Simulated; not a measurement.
# Angle-resolved view of the (100) face of bcc Be (8-atom slab)

Wanted: the bands by layer, the work function or ionisation potential, and valence spectra of the (100) face of bcc Be (8-atom slab).

Program: an electronic-structure code. Level of theory: DFT, PBEsol, plane-wave PAW, default files, scalar-relativistic. Results are calculated unless marked as measured.

This is a report of a sequence of runs, with most program output left out.

## Step 1: Set-up

The cell holds 8 atoms: 8 Be. Its edges and angles: a = 2.506 Å, b = 2.506 Å, c = 21.772 Å, α = 90.0°, β = 90.0°, γ = 90.0°. It derives from Be. How the cell was made: stoichiometric; both faces alike. Regions: L1, 1 atom (1 Be); L2, 1 atom (1 Be); L3, 1 atom (1 Be); mid, 2 atoms (2 Be); rest, 3 atoms (3 Be). Vacuum lies along c.

## Step 2: Relaxation

The cut or typed positions aren't at rest, and spectra shift with geometry, so the relaxation comes first. 2 atoms are held to stand for the bulk.

File input.yaml:

```yaml
crystal:
  lattice:
    - [2.5062419026, 0.0, 0.0]
    - [0.0, 2.5062419026, 0.0]
    - [0.0, 0.0, 21.7718466591]
  atoms:
    - { symbol: Be, position: [1.0, 1.0, 0.701449303] }
    - { symbol: Be, position: [0.5, 0.5, 0.643892359] }
    - { symbol: Be, position: [1.0, 1.0, 0.586335415] }
    - { symbol: Be, position: [0.5, 0.5, 0.528778472] }
    - { symbol: Be, position: [1.0, 1.0, 0.471221528] }
    - { symbol: Be, position: [0.5, 0.5, 0.413664585] }
    - { symbol: Be, position: [1.0, 1.0, 0.356107641] }
    - { symbol: Be, position: [0.5, 0.5, 0.298550697] }
kpoints:
  mp_grid: { grid: [12, 12, 1] }
scf:
  occupations: { method: fermi_dirac, width: 0.05 }
  n_extra_bands: 8
hamiltonian:
  xc: pbesol
  pseudopotentials: { kind: paw }
output:
  forces: true
  write_potential: true
  volumetric_format: []
relax:
  f_tol: 0.03
  max_steps: 45
  constraints: [{ sites: [3, 4] }]
```

The run is started by

```bash
dft run input.yaml --threads 2 --pin off --max-ram 4096MiB --backend cpu --events-out ev --progress --plain --runs-dir out
```

It took 8.7 s on 2 threads of Arm Neoverse V1, shared host; peak memory 0.39 GiB.

Step by step:

| step | energy less that of the first step (eV) | largest force component (eV/Å) |
| --- | --- | --- |
| 1 | 0.0000 | 0.2037 |
| 2 | -0.0095 | 0.1300 |
| 3 | -0.0143 | 0.0461 |
| 4 | -0.0149 | 0.0049 |

The run keeps the 16 symmetry operations that it works with, so distortions that break them were not tested.

The atoms that moved most (Å):

| atom | dx | dy | dz | length |
| --- | --- | --- | --- | --- |
| Be1 | 0.000 | 0.000 | -0.071 | 0.071 |
| Be8 | 0.000 | 0.000 | 0.071 | 0.071 |
| Be6 | 0.000 | 0.000 | 0.006 | 0.006 |
| Be3 | 0.000 | 0.000 | -0.006 | 0.006 |

This step gave:

```
free energy               : -720.5500 eV
energy at zero smearing   : -720.5441 eV
smearing term TS          : 0.01192 eV
Fermi energy              : 2.413 eV
symmetry operations       : 16
work function, upper face : 3.351 eV
work function, lower face : 3.351 eV
```

The relaxation ends 1.9 meV an atom lower, with a largest force component of 0.0049 eV/Å on the free atoms.

## Step 3: Layer-resolved bands, DOS and potential

The main run: bands along the zone's path, each state's share in the top and middle regions, the DOS and the planar potential.

File input.yaml:

```yaml
crystal:
  lattice:
    - [2.5062419026, 0.0, 0.0]
    - [0.0, 2.5062419026, 0.0]
    - [0.0, 0.0, 21.7718466591]
  atoms:
    - { symbol: Be, position: [1.0, 1.0, 0.6982047959] }
    - { symbol: Be, position: [0.5, 0.5, 0.6436678971] }
    - { symbol: Be, position: [1.0, 1.0, 0.5860676281] }
    - { symbol: Be, position: [0.5, 0.5, 0.528778472] }
    - { symbol: Be, position: [1.0, 1.0, 0.471221528] }
    - { symbol: Be, position: [0.5, 0.5, 0.4139323719] }
    - { symbol: Be, position: [1.0, 1.0, 0.3563321029] }
    - { symbol: Be, position: [0.5, 0.5, 0.3017952041] }
kpoints:
  mp_grid: { grid: [14, 14, 1] }
scf:
  occupations: { method: fermi_dirac, width: 0.05 }
  n_extra_bands: 8
hamiltonian:
  xc: pbesol
  pseudopotentials: { kind: paw }
output:
  forces: true
  write_potential: true
  volumetric_format: []
  efg: { contact_densities: true }
  dos:
    projected: true
    de: 0.05
    e_range: [-30, 12]
    method: { smearing: { sigma: 0.15, scheme: gaussian } }
  eigenstates:
    kpoints:
      - [0.5, 0.5, 0.0]
      - [0.475, 0.475, 0.0]
      - [0.45, 0.45, 0.0]
      - [0.425, 0.425, 0.0]
      - [0.4, 0.4, 0.0]
      - [0.375, 0.375, 0.0]
      # [... 40 more points ...]
      - [0.5, 0.42857143, 0.0]
      - [0.5, 0.46428571, 0.0]
    e_range: [-8.0, 4.0]
    unfold:
      supercell_matrix: [[1, 0, 0], [0, 1, 0], [0, 0, 1]]
      layers:
        axis: 3
        edges: [0.114827, 0.428054, 0.442443, 0.557557, 0.571946, 0.885173]
```

Wall time 7.8 s (2 threads); peak memory 0.41 GiB; 15 s of CPU time.

Numbers from this step:

```yaml
free_energy: -720.5622 eV
energy_at_zero_smearing: -720.5591 eV
smearing_term_ts: 0.006301 eV
fermi_energy: 2.381 eV
zero_of_energy: Fermi level
share_of_occupied_states_in_no_projected_shell: 0.3831 of the occupied states in the window
dos_at_the_fermi_level: 0.8639 states/eV/cell
work_function_upper_face: 3.313 eV
work_function_lower_face: 3.313 eV
```

A(k,E), total over k along the path and E. Zero: Fermi level.

Values in eV⁻¹, 12 rows by 16 columns, each cell a mean:
```
1.0 0.4 0.5 0.5 0.9 0.6 0.8 0.9 0.8 0.6 1.2 1.7 1.2 0.5 3.0 0.7
4.6 2.4 2.0 1.6 1.7 0.3 0.1 0.1 1.4 1.0 0.6 0.5 1.2 2.0 2.5 5.6
2.6 2.2 1.2 1.2 0.9 0.9 1.0 1.0 0.7 1.3 1.7 1.8 1.1 0.2 0.2 1.6
1.1 0.8 1.4 1.5 0.8 0.1 0.1 0.1 0.5 0.1 0.1 0.1 0.1 0.1 0.2 1.7
0.5 1.3 1.1 1.3 0.7 0.9 0.5 0.8 1.2 0.3 0.0 0.0 0.0 0.1 1.3 0.3
1.8 1.1 1.5 1.2 0.2 0.2 0.7 0.4 0.3 0.8 0.1 0.0 0.1 0.6 1.0 1.9
0.7 1.5 1.4 0.3 0.9 0.3 0.1 0.1 0.8 1.7 0.3 0.1 0.4 1.6 1.4 0.6
2.0 1.7 0.8 0.7 0.1 0.9 1.0 1.0 0.4 0.7 2.0 1.9 1.9 1.0 1.4 2.2
2.1 1.2 0.7 0.3 0.7 0.1 0.1 0.1 0.3 1.1 1.2 0.5 0.9 1.7 2.1 2.2
0.4 0.9 0.6 0.6 0.5 1.0 0.6 0.9 0.9 0.2 1.9 2.1 1.8 2.2 1.9 0.2
0.0 0.8 0.9 0.5 0.4 0.2 0.5 0.3 0.1 0.8 1.1 2.2 2.6 2.1 0.2 0.0
0.0 0.4 0.9 0.6 0.8 0.5 0.0 0.2 0.9 0.4 0.9 2.2 1.7 0.2 0.0 0.0
```
Columns: k along the path (Å⁻¹) from 0 to 4.28; rows upwards: E (eV) from -7.7 to 2.13.

A(k,E), top over k along the path and E. Zero: Fermi level.

Ten even steps from '_' (0.01 eV⁻¹) to '@' (2.61 eV⁻¹), each cell a mean:
```
__..______..__________......::..____..::..----::..__::==____
__..______..__......__________::______________________==::__
::==--::--..::::::____________::--______________..--++++%%::
@@++--++--__..__--::..__________::==--::--::==++++::____--@@
..::::::..::....____::::::::::..__..::------::..__________..
--::....__::::..________________________________________..==
..__..__::....--________________________________________::..
__..__..........::____________________________________....__
____..::__::..____::::______..::::____________________::____
..::::......::________::::::____..__________________::..__..
--....__--......__________________::______________..::__----
__..__::..::__....________________::..____________--__::..__
__..--::....____....__________..::..--__________==..__::____
++--..::..__..______::::..::::..____::==....::==..__::__--++
..::::__..__....____________________::::==++--..__::..----..
--::....______..__________________::....________::..::--::--
__....____..____::______________::____::..__..::::::==::..__
____::____________....______..::______::::----..::==::..____
______....__..________::::::..______..__::__..--==::..______
______..__..__..__________________..____::++++--::..________
______..__..____..______________..____....::::::..__________
________..__..____..__________..____..__..::..______________
```
Columns: k along the path (Å⁻¹) from 0 to 4.28; rows upwards: E (eV) from -7.7 to 2.13.

A(k,E), middle over k along the path and E. Zero: Fermi level.

Ten even steps from '0' (0.00 eV⁻¹) to '9' (2.84 eV⁻¹), each cell a mean:
```
011000000000000000122332001400
020000010100000000000000000420
220122220000000000000000011272
942210102100000000000001100029
122101001000000000000000000001
211101000000000100000000000002
000010020000000010000000000010
000110010000000000000000000000
000201100000000010000000000100
112000200000000000000000000001
210011000000000001000000000023
010001000000000001000000000210
000110000000000011100000000200
001210000000001000000000003000
013000000000000000200000021000
420100000000000000110000210034
010000000000000000031013201320
001000000000000000012441013200
001010000000000000012000132000
000000000000000000002111420000
000100000000000000011234200000
000010100100000100101420000000
```
Columns: k along the path (Å⁻¹) from 0 to 4.28; rows upwards: E (eV) from -7.7 to 2.13.

Peaks of A(k,E) at the labelled points: for each region the eleven nearest the zero at most, each over 6 % of that point's highest, and the highest may be left out; weight and spread sum the levels within three half widths or 0.3 eV, so near peaks share levels. Peaks of the spectral function, the first 40 of 48 rows:

| point | weight on | E (eV) | A (1/eV) | weight near the peak | rms spread of levels (eV) |
| --- | --- | --- | --- | --- | --- |
| M | total | -4.78 | 6.451 | 2 | 0 |
| M | total | -3.88 | 6.445 | 2 | 0 |
| M | total | -2.36 | 6.42 | 2 | 0 |
| M | total | -0.28 | 6.632 | 2 | 0 |
| M | total | 0.62 | 13.64 | 6 | 0.072 |
| M | top | -4.78 | 1.543 | 0.473 | 0 |
| M | top | -3.88 | 2.798 | 0.875 | 0 |
| M | top | -2.36 | 2.148 | 0.669 | 0 |
| M | top | -0.28 | 2.285 | 0.693 | 0 |
| M | top | 0.6 | 3.988 | 1.726 | 0.071 |
| M | middle | -4.78 | 2.778 | 0.871 | 0 |
| M | middle | -3.88 | 0.481 | 0.137 | 0 |
| M | middle | -2.36 | 2.031 | 0.635 | 0 |
| M | middle | -0.28 | 1.376 | 0.406 | 0 |
| M | middle | 0.64 | 4.635 | 2.005 | 0.07 |
| Γ | total | -6.12 | 3.17 | 1 | 0 |
| Γ | total | -4.06 | 3.188 | 1 | 0 |
| Γ | total | -2 | 3.174 | 1 | 0 |
| Γ | total | 0.1 | 3.206 | 1 | 0 |
| Γ | total | 2.12 | 3.216 | 1 | 0 |
| Γ | top | -6.12 | 1.272 | 0.402 | 0 |
| Γ | top | -4.06 | 1.213 | 0.38 | 0 |
| Γ | top | -2 | 1.252 | 0.395 | 0 |
| Γ | top | 0.1 | 1.37 | 0.428 | 0 |
| Γ | top | 2.12 | 1.056 | 0.329 | 0 |
| Γ | middle | -6.12 | 0.559 | 0.177 | 0 |
| Γ | middle | -4.06 | 0.588 | 0.184 | 0 |
| Γ | middle | -2 | 0.482 | 0.152 | 0 |
| Γ | middle | 0.1 | 0.394 | 0.123 | 0 |
| Γ | middle | 2.12 | 0.578 | 0.181 | 0 |
| X | total | -7.38 | 6.518 | 2 | 0 |
| X | total | -6.74 | 6.534 | 2 | 0 |
| X | total | -5.76 | 6.459 | 2 | 0 |
| X | total | -4.32 | 6.373 | 2 | 0 |
| X | total | 0.36 | 6.381 | 2 | 0 |
| X | total | 2.06 | 6.362 | 2 | 0 |
| X | top | -7.38 | 1.503 | 0.451 | 0 |
| X | top | -6.74 | 2.752 | 0.855 | 0 |
| X | top | -5.76 | 1.778 | 0.546 | 0 |
| X | top | -4.32 | 2.779 | 0.874 | 0 |

The DOS has structure finer than the step of the table below, so its rows give means over 0.5 eV, whole bins alone (the curve runs from -13.6 to 1.98 eV). Peaks (eV: height): total -7.33: 1.83, -6.62: 2.06, -5.33: 2.90, -4.53: 2.58, -3.73: 2.82, -1.73: 1.74, 0.57: 4.77; Be 2s -9.53: 1.50, -7.33: 1.66, -6.62: 1.71, -5.92: 1.79, -5.33: 2.00, -4.53: 1.33, 0.47: 2.48; Be 2p* -5.33: 0.901, -4.53: 1.25, -3.62: 1.65, -3.02: 1.43, -1.73: 1.32, -0.82: 0.733, 0.57: 2.30.

* holds the states left over by the projection beside any projected weight of its own. DOS against E, zero at the Fermi level; means over each step; values in states/eV/cell:

| E (eV) | total | Be 2s | Be 2p* |
| --- | --- | --- | --- |
| -12.5 | 0 | 0 | 0 |
| -12.0 | 0.0621 | 0.0615 | 6.0e-4 |
| -11.5 | 0.345 | 0.341 | 0.00398 |
| -11.0 | 0.580 | 0.571 | 0.00893 |
| -10.5 | 0.711 | 0.697 | 0.0142 |
| -10.0 | 0.707 | 0.689 | 0.0177 |
| -9.5 | 1.21 | 1.17 | 0.0384 |
| -9.0 | 1.00 | 0.959 | 0.0440 |
| -8.5 | 1.13 | 1.07 | 0.0620 |
| -8.0 | 1.26 | 1.17 | 0.0851 |
| -7.5 | 1.64 | 1.49 | 0.150 |
| -7.0 | 1.32 | 1.17 | 0.158 |
| -6.5 | 1.65 | 1.36 | 0.286 |
| -6.0 | 1.83 | 1.46 | 0.379 |
| -5.5 | 2.22 | 1.53 | 0.684 |
| -5.0 | 1.79 | 1.05 | 0.736 |
| -4.5 | 2.10 | 1.08 | 1.02 |
| -4.0 | 2.50 | 1.10 | 1.40 |
| -3.5 | 2.44 | 0.977 | 1.47 |
| -3.0 | 1.78 | 0.536 | 1.24 |
| -2.5 | 1.79 | 0.490 | 1.30 |
| -2.0 | 1.29 | 0.326 | 0.960 |
| -1.5 | 1.13 | 0.227 | 0.901 |
| -1.0 | 0.655 | 0.110 | 0.545 |
| -0.5 | 0.460 | 0.0589 | 0.401 |
| 0.0 | 1.39 | 0.535 | 0.859 |
| 0.5 | 4.10 | 2.14 | 1.96 |
| 1.0 | 3.16 | 1.19 | 1.96 |
| 1.5 | 1.13 | 0.293 | 0.837 |

This run's widths, added to any smearing of the DOS itself: Gaussian 0.1 eV, Lorentzian 0.2 eV plus 0.03 an eV of depth. Table of intensity by binding energy, zero at the Fermi level; values in % of the maximum within 13 eV:

| binding energy (eV) | 21.2 eV | 40.8 eV | 1486.7 eV | 2984.3 eV | 5950 eV |
| --- | --- | --- | --- | --- | --- |
| -1 | 1.63 | 1.37 | 1.07 | 1.07 | 1.06 |
| 0 | 14.9 | 10.1 | 4.87 | 4.78 | 4.74 |
| 1 | 25.4 | 17.6 | 9.87 | 9.75 | 9.68 |
| 2 | 49.3 | 37.8 | 25.0 | 24.8 | 24.7 |
| 3 | 72.3 | 59.0 | 42.4 | 42.1 | 41.9 |
| 4 | 97.3 | 87.4 | 74.0 | 73.7 | 73.6 |
| 5 | 82.9 | 82.5 | 77.6 | 77.4 | 77.3 |
| 6 | 84.9 | 91.5 | 95.9 | 96.0 | 96.0 |
| 7 | 68.8 | 76.2 | 83.9 | 84.0 | 84.1 |
| 8 | 62.5 | 70.3 | 79.4 | 79.5 | 79.6 |
| 9 | 51.2 | 57.8 | 66.6 | 66.8 | 66.8 |
| 10 | 38.4 | 43.4 | 51.1 | 51.2 | 51.3 |
| 11 | 23.6 | 30.3 | 36.4 | 36.5 | 36.5 |
| 12 | - | 8.32 | 10.1 | 10.1 | 10.1 |
| 13 | - | 2.32 | 2.68 | 2.69 | 2.69 |

Maxima picked by a test of local sharpness, so broad peaks and shoulders can be missing; peaks within 0.45 eV of a curve's cut are left out. Valence peaks, by row, the first 40 of 48 rows:

| photon energy (eV) | binding energy (eV) | height (% of the maximum within 13 eV) | main shell | its share (%) |
| --- | --- | --- | --- | --- |
| 21.2 | 9.45 | 52.34 | Be 2s | 97.11 |
| 21.2 | 7.4 | 74.64 | Be 2s | 92.74 |
| 21.2 | 6.6 | 78.25 | Be 2s | 87.91 |
| 21.2 | 5.35 | 96.55 | Be 2s | 76.2 |
| 21.2 | 3.75 | 100 | Be 2s | 53.9 |
| 21.2 | 1.75 | 53.67 | Be 2p* | 63.85 |
| 21.2 | 0.85 | 27.71 | Be 2p* | 70.28 |
| 21.2 | 0.2 | 23.36 | Be 2p* | 81.87 |
| 40.8 | 9.45 | 59.12 | Be 2s | 98.7 |
| 40.8 | 7.4 | 83.3 | Be 2s | 96.7 |
| 40.8 | 6.6 | 85.66 | Be 2s | 94.41 |
| 40.8 | 5.8 | 96.6 | Be 2s | 91.41 |
| 40.8 | 5.35 | 100 | Be 2s | 88.36 |
| 40.8 | 4.5 | 85.52 | Be 2s | 80.31 |
| 40.8 | 3.8 | 88.37 | Be 2s | 73.94 |
| 40.8 | 1.8 | 41.32 | Be 2s | 58.64 |
| 40.8 | 0.85 | 19.24 | Be 2p* | 51.26 |
| 40.8 | 0.2 | 14.94 | Be 2p* | 64.8 |
| 1487 | 9.45 | 68.79 | Be 2s | 99.97 |
| 1487 | 7.4 | 93.08 | Be 2s | 99.91 |
| 1487 | 6.6 | 92.36 | Be 2s | 99.84 |
| 1487 | 5.85 | 100 | Be 2s | 99.76 |
| 1487 | 5.4 | 98.78 | Be 2s | 99.65 |
| 1487 | 4.5 | 76.52 | Be 2s | 99.33 |
| 1487 | 4.1 | 74.57 | Be 2s | 99.16 |
| 1487 | 1.85 | 26.94 | Be 2s | 98.12 |
| 1487 | 0.85 | 11.41 | Be 2s | 97.37 |
| 1487 | 0.15 | 6.021 | Be 2s | 95.27 |
| 2984 | 9.45 | 68.94 | Be 2s | 99.98 |
| 2984 | 7.4 | 93.21 | Be 2s | 99.95 |
| 2984 | 6.6 | 92.42 | Be 2s | 99.92 |
| 2984 | 5.85 | 100 | Be 2s | 99.88 |
| 2984 | 5.4 | 98.69 | Be 2s | 99.82 |
| 2984 | 4.5 | 76.32 | Be 2s | 99.65 |
| 2984 | 4.1 | 74.33 | Be 2s | 99.56 |
| 2984 | 1.85 | 26.7 | Be 2s | 99.03 |
| 2984 | 0.85 | 11.3 | Be 2s | 98.63 |
| 2984 | 0.15 | 5.881 | Be 2s | 97.51 |
| 5950 | 9.45 | 69.02 | Be 2s | 99.99 |
| 5950 | 7.4 | 93.27 | Be 2s | 99.98 |

The planar mean, electrostatic potential oscillates, so the rows of the table below give means over windows of 1.31 Å about each position, cut where the curve ends. Its maxima inside the range that stand out by 2 % of the span (Å: eV): 7.1: -6.66, 8.4: -6.02, 9.6: -6.14, 10.9: -5.97, 12.2: -6.14, 13.4: -6.02, 14.7: -6.66. Its minima: 6.5: -9.72, 7.7: -9.89, 9.0: -10.1, 10.3: -10.0, 11.5: -10.0, 12.8: -10.1, 14.1: -9.89, 15.2: -9.72.

From the Fermi level. Planar mean, electrostatic potential against z; means over each step:

| z (Å) | planar mean, electrostatic potential (eV) |
| --- | --- |
| 0.66 | 3.31 |
| 1.97 | 3.31 |
| 3.28 | 3.30 |
| 4.58 | 2.96 |
| 5.90 | -2.80 |
| 7.21 | -8.47 |
| 8.52 | -8.18 |
| 9.82 | -8.21 |
| 11.13 | -8.15 |
| 12.45 | -8.17 |
| 13.76 | -8.08 |
| 15.06 | -7.77 |
| 16.38 | 0.969 |
| 17.69 | 3.20 |
| 19.00 | 3.31 |
| 20.31 | 3.31 |
| 21.62 | 3.31 |

Window up to 2.0 eV. Shell moments, by row:

| element | shell | occupied states an atom | centre of occupied part (eV) | rms width of occupied part (eV) | centre up to the window's top (eV) | rms width up to the window's top (eV) |
| --- | --- | --- | --- | --- | --- | --- |
| Be | 2s | 1.234 | -6.615 | 2.51 | -5.22 | 3.681 |
| Be | 2p* | 0.7664 | -3.472 | 1.844 | -1.885 | 2.642 |

(Part 1 of 2 ends here.)

[Logs are printed without paths, hosts, clocks, repeated set-up lines and the standing remarks that a program may print on its own settings, such as how far it seeks lower states.]

[Hosts, paths, dates, database ids (printed as entryN), source tags and the programs' standing remarks are cut or masked in the printed files.]

[Maps of the electrostatic potential energy from the program leave out the sawtooth potential of an applied field or a dipole correction, so their vacuum need not be flat; work functions include it.]
